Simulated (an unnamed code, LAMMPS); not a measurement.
# An extra electron or hole in glassy 46SiO2-16Al2O3-16BaO-16Li2O-5Sc2O3 (mol %) (121 atoms)

Does an extra electron or hole in glassy 46SiO2-16Al2O3-16BaO-16Li2O-5Sc2O3 (mol %) (121 atoms) stay spread out, or do the atoms trap it?

Calculated with the unnamed code; Kohn-Sham DFT, PBE, PAW (set soft_2), plane waves.

## (1) Set-up

The cell holds 121 atoms: 17 Si, 12 Al, 6 Ba, 12 Li, 4 Sc and 70 O. Cell: a = 11.585 Å, b = 11.585 Å, c = 11.585 Å, α = 90.0°, β = 90.0°, γ = 90.0°. 121 atoms (17 Si, 12 Al, 6 Ba, 12 Li, 4 Sc, 70 O) placed at random at 3.16 g/cm³, melted at 4000 K for 10 ps at fixed volume with the Morse and Coulomb pair potential with partial charges (Pedone, Malavasi, Menziani, Cormack and Segre, J. Phys. Chem. B 110, 11780 (2006)). Quenched from 4000 K to 300 K at 1000 K/ps and fixed volume, held 10 ps at zero pressure, then minimised at fixed cell.

Limits known from the start: The quench rate of 1000 K/ps is orders of magnitude faster than experiment, which tends to freeze in extra defects. The network of bonds at the start is that of the classical potential that made the cell, and needn't be the one that DFT or experiment would give. The Brillouin zone is sampled at Γ only, in a cell whose shortest periodic width is 12 Å. The levels lack spin–orbit coupling, which is large for the heavy elements here.

## (2) Single point at the start

A single point comes first, to see the forces before anything moves.

input.yaml reads:

```yaml
crystal:
  lattice:
    - [11.58505, 0.0, 0.0]
    - [0.0, 11.58505, 0.0]
    - [0.0, 0.0, 11.58505]
  atoms:
    - { symbol: Si, position: [0.30978, 0.36676, 0.181] }
    - { symbol: Si, position: [0.6883, 0.68361, 0.82321] }
    - { symbol: Si, position: [0.65092, 0.42949, 0.79521] }
    - { symbol: Si, position: [0.05224, 0.65654, 0.5386] }
    - { symbol: Si, position: [0.45236, 0.4283, 0.60978] }
    - { symbol: Si, position: [0.67656, 0.6723, 0.54216] }
    - { symbol: Si, position: [0.21167, 0.02438, 0.99635] }
    - { symbol: Si, position: [0.00138, 0.85596, 0.36023] }
    - { symbol: Si, position: [0.32059, 0.67349, 0.1016] }
    - { symbol: Si, position: [0.06593, 0.45416, 0.80541] }
    - { symbol: Si, position: [0.10611, 0.28323, 0.02037] }
    - { symbol: Si, position: [0.17616, 0.88193, 0.76324] }
    - { symbol: Si, position: [0.50761, 0.03655, 0.76757] }
    - { symbol: Si, position: [0.47234, 0.06139, 0.08929] }
    - { symbol: Si, position: [0.72504, 0.00634, 0.0703] }
    - { symbol: Si, position: [0.41823, 0.73035, 0.52633] }
    - { symbol: Si, position: [0.78085, 0.21106, 0.5306] }
    - { symbol: Al, position: [0.39092, 0.14406, 0.33691] }
    - { symbol: Al, position: [0.93906, 0.26382, 0.22896] }
    - { symbol: Al, position: [0.84224, 0.69393, 0.21382] }
    - { symbol: Al, position: [0.8726, 0.78417, 0.97434] }
    - { symbol: Al, position: [0.08587, 0.81081, 0.12039] }
    - { symbol: Al, position: [0.27527, 0.61621, 0.71015] }
    - { symbol: Al, position: [0.47255, 0.30721, 0.97317] }
    - { symbol: Al, position: [0.83312, 0.05194, 0.31296] }
    - { symbol: Al, position: [0.31074, 0.48787, 0.90847] }
    - { symbol: Al, position: [0.34059, 0.24244, 0.76259] }
    - { symbol: Al, position: [0.51799, 0.19057, 0.56094] }
    - { symbol: Al, position: [0.35457, 0.9836, 0.56419] }
    - { symbol: Ba, position: [0.83146, 0.46051, 0.03115] }
    - { symbol: Ba, position: [0.08735, 0.08421, 0.53659] }
    - { symbol: Ba, position: [0.1865, 0.36142, 0.49947] }
    [... 83 atom lines left out ...]
    - { symbol: O, position: [0.74182, 0.55697, 0.50297] }
    - { symbol: O, position: [0.87553, 0.14828, 0.60719] }
    - { symbol: O, position: [0.6059, 0.48916, 0.28395] }
    - { symbol: O, position: [0.59655, 0.34472, 0.89197] }
    - { symbol: O, position: [0.44362, 0.14768, 0.8242] }
    - { symbol: O, position: [0.07849, 0.34679, 0.89886] }
kpoints:
  mp_grid: { grid: [1, 1, 1] }
hamiltonian:
  xc: pbe
scf:
  occupations: { method: fixed }
output:
  forces: true
```

Command:

```
dft run input.yaml --threads 4 --pin off --max-ram 8192MiB --backend cpu --events-out ev --progress --plain --runs-dir out
```

Numbers of over 12 decimals in the logs are rounded to 6 here.

The log of the run:

```text
[...]
Pseudopotentials: kind: paw
Pseudopotential: Si, paw, valence charge 4, recommended cutoff 420 eV (normal), Si.paw
Pseudopotential: Al, paw, valence charge 3, recommended cutoff 420 eV (normal), Al.paw
Pseudopotential: Ba, paw, valence charge 10, recommended cutoff 420 eV (normal), Ba.paw
Pseudopotential: Li, paw, valence charge 3, recommended cutoff 420 eV (normal), Li.paw
Pseudopotential: Sc, paw, valence charge 11, recommended cutoff 420 eV (normal), Sc.paw
Pseudopotential: O, paw, valence charge 6, recommended cutoff 420 eV (normal), O.paw
[...]
Crystal: 121 atoms, lattice volume = 1554.869 Å³
Basis set: ecut = 420 eV, 30551 PW (Γ), exchange–correlation on 160×160×160 points (8 copies of the dense FFT grid, shifted against one another)
Bands: 453, of which v1, the nominal top of the filled ones, is band 332 counted from 1 (331 counted from 0)
Symmetry: 1 space group operations
Space group: P1 (ITA 1), of the structure as read, at distance tolerance 1.2e-4 Å
k-points: 1
[...]
Initial density: superposition of atomic densities (neutral atoms: chi_scale 0, normalization atom), corrected by the library's trained network
Initial wavefunctions: pseudopotential atomic-orbital guess
[...]
SCF iter   1: F=—  HF=-103828.820375 eV  |F-HF|=—  |Δ(HF+E_count)|=         —  Δρ=2.30e-3  dr2=1.05e-1  ethr=1.77e-3  ⟨swp⟩=7.0  Hψ=1559  notcnv=0  defer=115
preconditioner: auto → Resta (q_TF=auto, 2.368 Å⁻¹)  ε∞=3.5  [insulator: Δε(μ)=2.647 eV  Ē_g=14.537 eV  n_scr=364 (ndim 8)  ℏωp=23.0 eV  f_vac=0.076  ε∞_Penn≈3.5]
SCF iter   2: F=—  HF=-103828.827371 eV  |F-HF|=—  |Δ(HF+E_count)|=   7.00e-3  Δρ=1.24e-3  dr2=2.56e-2  ethr=1.58e-5  ⟨swp⟩=2.0  Hψ=695  notcnv=0  defer=119
SCF iter   3: F=—  HF=-103828.830234 eV  |F-HF|=—  |Δ(HF+E_count)|=   2.86e-3  Δρ=5.54e-4  dr2=8.61e-3  ethr=3.85e-6  ⟨swp⟩=2.0  Hψ=574  notcnv=0  defer=101
automatic band count: iteration 3 solves 435 bands in place of 453: the levels show a gap, and the empty bands left out lie too high to hold charge; the band table lists the bands solved (type scf.n_extra_bands for more)
SCF iter   4: F=—  HF=-103828.831108 eV  |F-HF|=—  |Δ(HF+E_count)|=   8.74e-4  Δρ=2.19e-4  dr2=8.15e-4  ethr=1.30e-6  ⟨swp⟩=3.0  Hψ=578  notcnv=0  defer=101
SCF iter   5: F=—  HF=-103828.831196 eV  |F-HF|=—  |Δ(HF+E_count)|=   8.84e-5  Δρ=1.19e-4  dr2=2.19e-4  ethr=1.23e-7  ⟨swp⟩=3.0  Hψ=581  notcnv=0  defer=101
[...]
SCF iter   9: F=—  HF=-103828.831793 eV  |F-HF|=—  |Δ(HF+E_count)|=   1.19e-6  Δρ=4.69e-6  dr2=3.53e-7  ethr=2.03e-10  ⟨swp⟩=2.0  Hψ=646  notcnv=0  defer=98
SCF iter  10: F=-103828.831793 eV  HF=-103828.831793 eV  |F-HF|=1.86e-8  |Δ(HF+E_count)|=   1.13e-7  Δρ=1.81e-6  dr2=5.16e-8  ethr=1.51e-11  ⟨swp⟩=4.0  Hψ=1335  notcnv=0
SCF 1 converged in 10 iterations: F = -103828.831793 eV  dr2 = 5.16e-8
[...]
SCF converged after 10 iterations
Free energy (F): -103828.831793 eV
Harris-Foulkes:  -103828.831793 eV  (|F-HF|=1.86e-8)
Internal energy: -103828.831793 eV  (E = F + TS)
E sigma→0 (E₀):  -103828.831793 eV
Fermi energy:    5.802716 eV
--- Per-component energies (eV) ---
[...]
Σ components = -103828.831793   (vs F -103828.831793, Δ=0.00e0)
--- Forces (eV/Å), atoms counted from 1 ---
  atom   1  Si     1.02464383    -1.43787287    -0.57725690
  atom   2  Si    -0.46667822    -0.58322068    -1.77779350
  atom   3  Si    -0.64655292     0.42678548    -0.98040645
  atom   4  Si     0.06589096    -0.69739013     0.21340155
[...]
atom 121  O     -0.27477149    -1.09937104    -0.25722025
  max |Σ_I F_I| component: 1.49e-4 eV/Å
```

Wall time 7.9 s (4 threads of Intel Xeon Gold 6455B (Sapphire Rapids), shared host); peak memory 2.2 GiB; 30 s of CPU time.

Reading the cycles: dr2 is the Hartree energy of the density residual (eV), the measure of convergence; HF is the Harris–Foulkes estimate of the energy, which meets the free energy F at convergence.

The r.m.s. force at the start is 0.85 eV/Å.

## (3) Relaxation

The atoms are relaxed in the fixed cell, aiming at the force tolerance of the input.

input.yaml reads:

```yaml
crystal:
  lattice:
    - [11.58505, 0.0, 0.0]
    - [0.0, 11.58505, 0.0]
    - [0.0, 0.0, 11.58505]
  atoms:
    [... the 121 atom lines of step 2 ...]
kpoints:
  mp_grid: { grid: [1, 1, 1] }
hamiltonian:
  xc: pbe
scf:
  occupations: { method: fixed }
output:
  forces: true
relax:
  f_tol: 0.05
  max_steps: 120
```

The log of the run:

```text
[...]
Crystal: 121 atoms, lattice volume = 1554.869 Å³
Basis set: ecut = 420 eV, 30551 PW (Γ), exchange–correlation on 160×160×160 points (8 copies of the dense FFT grid, shifted against one another)
Bands: 453, of which v1, the nominal top of the filled ones, is band 332 counted from 1 (331 counted from 0)
Symmetry: 1 space group operations
[...]
k-points: 1
[...]
SCF iter   1: F=—  HF=-103828.820368 eV  |F-HF|=—  |Δ(HF+E_count)|=         —  Δρ=2.30e-3  dr2=1.05e-1  ethr=1.77e-3  ⟨swp⟩=7.0  Hψ=1559  notcnv=0  defer=115
[...]
SCF iter   6: F=-103828.831777 eV  HF=-103828.831778 eV  |F-HF|=6.13e-7  |Δ(HF+E_count)|=   5.36e-5  Δρ=4.42e-5  dr2=3.19e-5  ethr=9.41e-9  ⟨swp⟩=2.0  Hψ=1358  notcnv=0
SCF 1 converged in 6 iterations: F = -103828.831777 eV  dr2 = 3.19e-5
[...]
relax step   1: F+E_penalty+E_count = -103828.83177723 eV  Δ(F+E_penalty+E_count) = +0.000e0 eV  max|allowed force component| = 3.102e0 eV/Å  Δτ_max = 0.0000 Å  (6 SCF iters, dr2 threshold 6.25e-5 eV, accepted)
[... from here on, the SCF cycles and remarks between the steps are left out ...]
relax step   2: F+E_penalty+E_count = -103832.17578701 eV  Δ(F+E_penalty+E_count) = -3.344e0 eV  max|allowed force component| = 1.518e0 eV/Å  Δτ_max = 0.1950 Å  (6 SCF iters, dr2 threshold 1.00e-4 eV, accepted)
relax step   3: F+E_penalty+E_count = -103833.87063721 eV  Δ(F+E_penalty+E_count) = -1.695e0 eV  max|allowed force component| = 7.311e-1 eV/Å  Δτ_max = 0.1948 Å  (7 SCF iters, dr2 threshold 1.00e-4 eV, accepted)
relax step   4: F+E_penalty+E_count = -103834.33366005 eV  Δ(F+E_penalty+E_count) = -4.630e-1 eV  max|allowed force component| = 4.862e-1 eV/Å  Δτ_max = 0.2000 Å  (6 SCF iters, dr2 threshold 1.00e-4 eV, accepted)
relax step   5: F+E_penalty+E_count = -103834.48761153 eV  Δ(F+E_penalty+E_count) = -1.540e-1 eV  max|allowed force component| = 3.267e-1 eV/Å  Δτ_max = 0.1097 Å  (6 SCF iters, dr2 threshold 5.48e-5 eV, accepted)
relax step   6: F+E_penalty+E_count = -103834.61288170 eV  Δ(F+E_penalty+E_count) = -1.253e-1 eV  max|allowed force component| = 2.305e-1 eV/Å  Δτ_max = 0.2000 Å  (7 SCF iters, dr2 threshold 4.72e-5 eV, accepted)
relax step   7: F+E_penalty+E_count = -103834.66696261 eV  Δ(F+E_penalty+E_count) = -5.408e-2 eV  max|allowed force component| = 2.764e-1 eV/Å  Δτ_max = 0.1313 Å  (7 SCF iters, dr2 threshold 2.40e-5 eV, accepted)
relax step   8: F+E_penalty+E_count = -103834.70339135 eV  Δ(F+E_penalty+E_count) = -3.643e-2 eV  max|allowed force component| = 2.929e-1 eV/Å  Δτ_max = 0.2000 Å  (7 SCF iters, dr2 threshold 3.80e-5 eV, accepted)
relax step   9: F+E_penalty+E_count = -103834.74639999 eV  Δ(F+E_penalty+E_count) = -4.301e-2 eV  max|allowed force component| = 1.430e-1 eV/Å  Δτ_max = 0.0986 Å  (5 SCF iters, dr2 threshold 8.58e-5 eV, accepted)
relax step  10: F+E_penalty+E_count = -103834.67919204 eV  Δ(F+E_penalty+E_count) = +6.721e-2 eV  max|allowed force component| = 2.290e-1 eV/Å  Δτ_max = 0.2000 Å  (9 SCF iters, dr2 threshold 4.88e-6 eV, rejected (line search))
relax step  11: F+E_penalty+E_count = -103834.76135563 eV  Δ(F+E_penalty+E_count) = -1.496e-2 eV  max|allowed force component| = 9.118e-2 eV/Å  Δτ_max = 0.0635 Å  (10 SCF iters, accepted)
relax step  12: F+E_penalty+E_count = -103834.76061470 eV  Δ(F+E_penalty+E_count) = +7.409e-4 eV  max|allowed force component| = 1.754e-1 eV/Å  Δτ_max = 0.0366 Å  (9 SCF iters, rejected (line search))
relax step  13: F+E_penalty+E_count = -103834.76913488 eV  Δ(F+E_penalty+E_count) = -7.779e-3 eV  max|allowed force component| = 5.706e-2 eV/Å  Δτ_max = 0.0177 Å  (9 SCF iters, accepted)
relax step  14: F+E_penalty+E_count = -103834.77403719 eV  Δ(F+E_penalty+E_count) = -4.902e-3 eV  max|allowed force component| = 3.510e-2 eV/Å  Δτ_max = 0.0500 Å  (9 SCF iters, accepted)
relax step  15: F+E_penalty+E_count = -103834.77710245 eV  Δ(F+E_penalty+E_count) = -3.065e-3 eV  max|allowed force component| = 4.723e-2 eV/Å  Δτ_max = 0.0733 Å  (9 SCF iters, accepted)
relax step  16: F+E_penalty+E_count = -103834.78008147 eV  Δ(F+E_penalty+E_count) = -2.979e-3 eV  max|allowed force component| = 8.093e-2 eV/Å  Δτ_max = 0.0800 Å  (9 SCF iters, accepted)
relax step  17: F+E_penalty+E_count = -103834.79030307 eV  Δ(F+E_penalty+E_count) = -1.022e-2 eV  max|allowed force component| = 1.191e-1 eV/Å  Δτ_max = 0.1645 Å  (7 SCF iters, dr2 threshold 6.55e-6 eV, accepted)
relax step  18: F+E_penalty+E_count = -103834.80758264 eV  Δ(F+E_penalty+E_count) = -1.728e-2 eV  max|allowed force component| = 1.662e-1 eV/Å  Δτ_max = 0.1947 Å  (7 SCF iters, dr2 threshold 1.42e-5 eV, accepted)
relax step  19: F+E_penalty+E_count = -103834.84201353 eV  Δ(F+E_penalty+E_count) = -3.443e-2 eV  max|allowed force component| = 1.602e-1 eV/Å  Δτ_max = 0.1965 Å  (6 SCF iters, dr2 threshold 2.76e-5 eV, accepted)
relax step  20: F+E_penalty+E_count = -103834.88225832 eV  Δ(F+E_penalty+E_count) = -4.024e-2 eV  max|allowed force component| = 2.290e-1 eV/Å  Δτ_max = 0.1961 Å  (6 SCF iters, dr2 threshold 2.39e-5 eV, accepted)
relax step  21: F+E_penalty+E_count = -103834.94863916 eV  Δ(F+E_penalty+E_count) = -6.638e-2 eV  max|allowed force component| = 2.846e-1 eV/Å  Δτ_max = 0.1962 Å  (6 SCF iters, dr2 threshold 4.88e-5 eV, accepted)
relax step  22: F+E_penalty+E_count = -103835.03559408 eV  Δ(F+E_penalty+E_count) = -8.695e-2 eV  max|allowed force component| = 2.404e-1 eV/Å  Δτ_max = 0.1951 Å  (6 SCF iters, dr2 threshold 8.10e-5 eV, accepted)
relax step  23: F+E_penalty+E_count = -103835.06327352 eV  Δ(F+E_penalty+E_count) = -2.768e-2 eV  max|allowed force component| = 4.999e-1 eV/Å  Δτ_max = 0.1966 Å  (7 SCF iters, dr2 threshold 4.13e-5 eV, accepted)
relax step  24: F+E_penalty+E_count = -103835.10551194 eV  Δ(F+E_penalty+E_count) = -4.224e-2 eV  max|allowed force component| = 2.702e-1 eV/Å  Δτ_max = 0.0530 Å  (5 SCF iters, dr2 threshold 1.00e-4 eV, accepted)
relax step  25: F+E_penalty+E_count = -103835.13007849 eV  Δ(F+E_penalty+E_count) = -2.457e-2 eV  max|allowed force component| = 1.448e-1 eV/Å  Δτ_max = 0.0532 Å  (6 SCF iters, dr2 threshold 2.13e-5 eV, accepted)
relax step  26: F+E_penalty+E_count = -103835.14818784 eV  Δ(F+E_penalty+E_count) = -1.811e-2 eV  max|allowed force component| = 1.278e-1 eV/Å  Δτ_max = 0.0358 Å  (6 SCF iters, dr2 threshold 6.02e-6 eV, accepted)
relax step  27: F+E_penalty+E_count = -103835.09849476 eV  Δ(F+E_penalty+E_count) = +4.969e-2 eV  max|allowed force component| = 2.508e-1 eV/Å  Δτ_max = 0.2000 Å  (9 SCF iters, dr2 threshold 4.69e-6 eV, rejected (line search))
relax step  28: F+E_penalty+E_count = -103835.17933925 eV  Δ(F+E_penalty+E_count) = -3.115e-2 eV  max|allowed force component| = 1.000e-1 eV/Å  Δτ_max = 0.0991 Å  (10 SCF iters, accepted)
relax step  29: F+E_penalty+E_count = -103835.18671242 eV  Δ(F+E_penalty+E_count) = -7.373e-3 eV  max|allowed force component| = 7.117e-2 eV/Å  Δτ_max = 0.0703 Å  (7 SCF iters, dr2 threshold 6.13e-6 eV, accepted)
relax step  30: F+E_penalty+E_count = -103835.19049990 eV  Δ(F+E_penalty+E_count) = -3.787e-3 eV  max|allowed force component| = 5.673e-2 eV/Å  Δτ_max = 0.0356 Å  (7 SCF iters, dr2 threshold 2.57e-6 eV, accepted)
relax step  31: F+E_penalty+E_count = -103835.19390582 eV  Δ(F+E_penalty+E_count) = -3.406e-3 eV  max|allowed force component| = 5.285e-2 eV/Å  Δτ_max = 0.0134 Å  (8 SCF iters, accepted)
relax step  32: F+E_penalty+E_count = -103835.19559701 eV  Δ(F+E_penalty+E_count) = -1.691e-3 eV  max|allowed force component| = 4.774e-2 eV/Å  Δτ_max = 0.0189 Å  (8 SCF iters, accepted)
SCF converged after 8 iterations
Free energy (F): -103835.195597 eV
[...]
Internal energy: -103835.195597 eV  (E = F + TS)
E sigma→0 (E₀):  -103835.195597 eV
Fermi energy:    5.245497 eV
[...]
Σ components = -103835.195597   (vs F -103835.195597, Δ=0.00e0)
--- Forces (eV/Å), atoms counted from 1 ---
  atom   1  Si    -0.01431282    -0.01554517    -0.01217067
  atom   2  Si    -0.00326057     0.00500501    -0.00890447
  atom   3  Si    -0.00404538    -0.00102387    -0.01975196
  atom   4  Si     0.01925472     0.00446716    -0.01111590
[...]
atom 121  O      0.04686935     0.01057785    -0.01575589
  max |Σ_I F_I| component: 1.60e-4 eV/Å
--- Relaxed structure (32 steps of the walk, 29 accepted, 0 SCFs on fresh bases) ---
  F+E_penalty+E_count = -103835.19559701 eV   max|allowed force component| = 4.774e-2 eV/Å
  atoms:
    - { symbol: Si, position: [0.317382, 0.370723, 0.187377] }
    - { symbol: Si, position: [0.675302, 0.684414, 0.827099] }
    - { symbol: Si, position: [0.641457, 0.434756, 0.801909] }
    - { symbol: Si, position: [0.054108, 0.647642, 0.530680] }
[...]
- { symbol: O, position: [0.078613, 0.348476, 0.914675] }
```

It took 3.3 min on 4 threads; peak memory 2.2 GiB.

The relaxation converged after 32 steps, 6.36 eV below its start, with a largest force component of 0.048 eV/Å.

[end of part 1 of 4]

[Logs are printed without paths, hosts, clocks, repeated set-up lines and the standing remarks that a program may print on its own settings, such as how far it seeks lower states.]

[Hosts, paths, dates, database ids (printed as entryN), source tags and the programs' standing remarks are cut or masked in the printed files.]
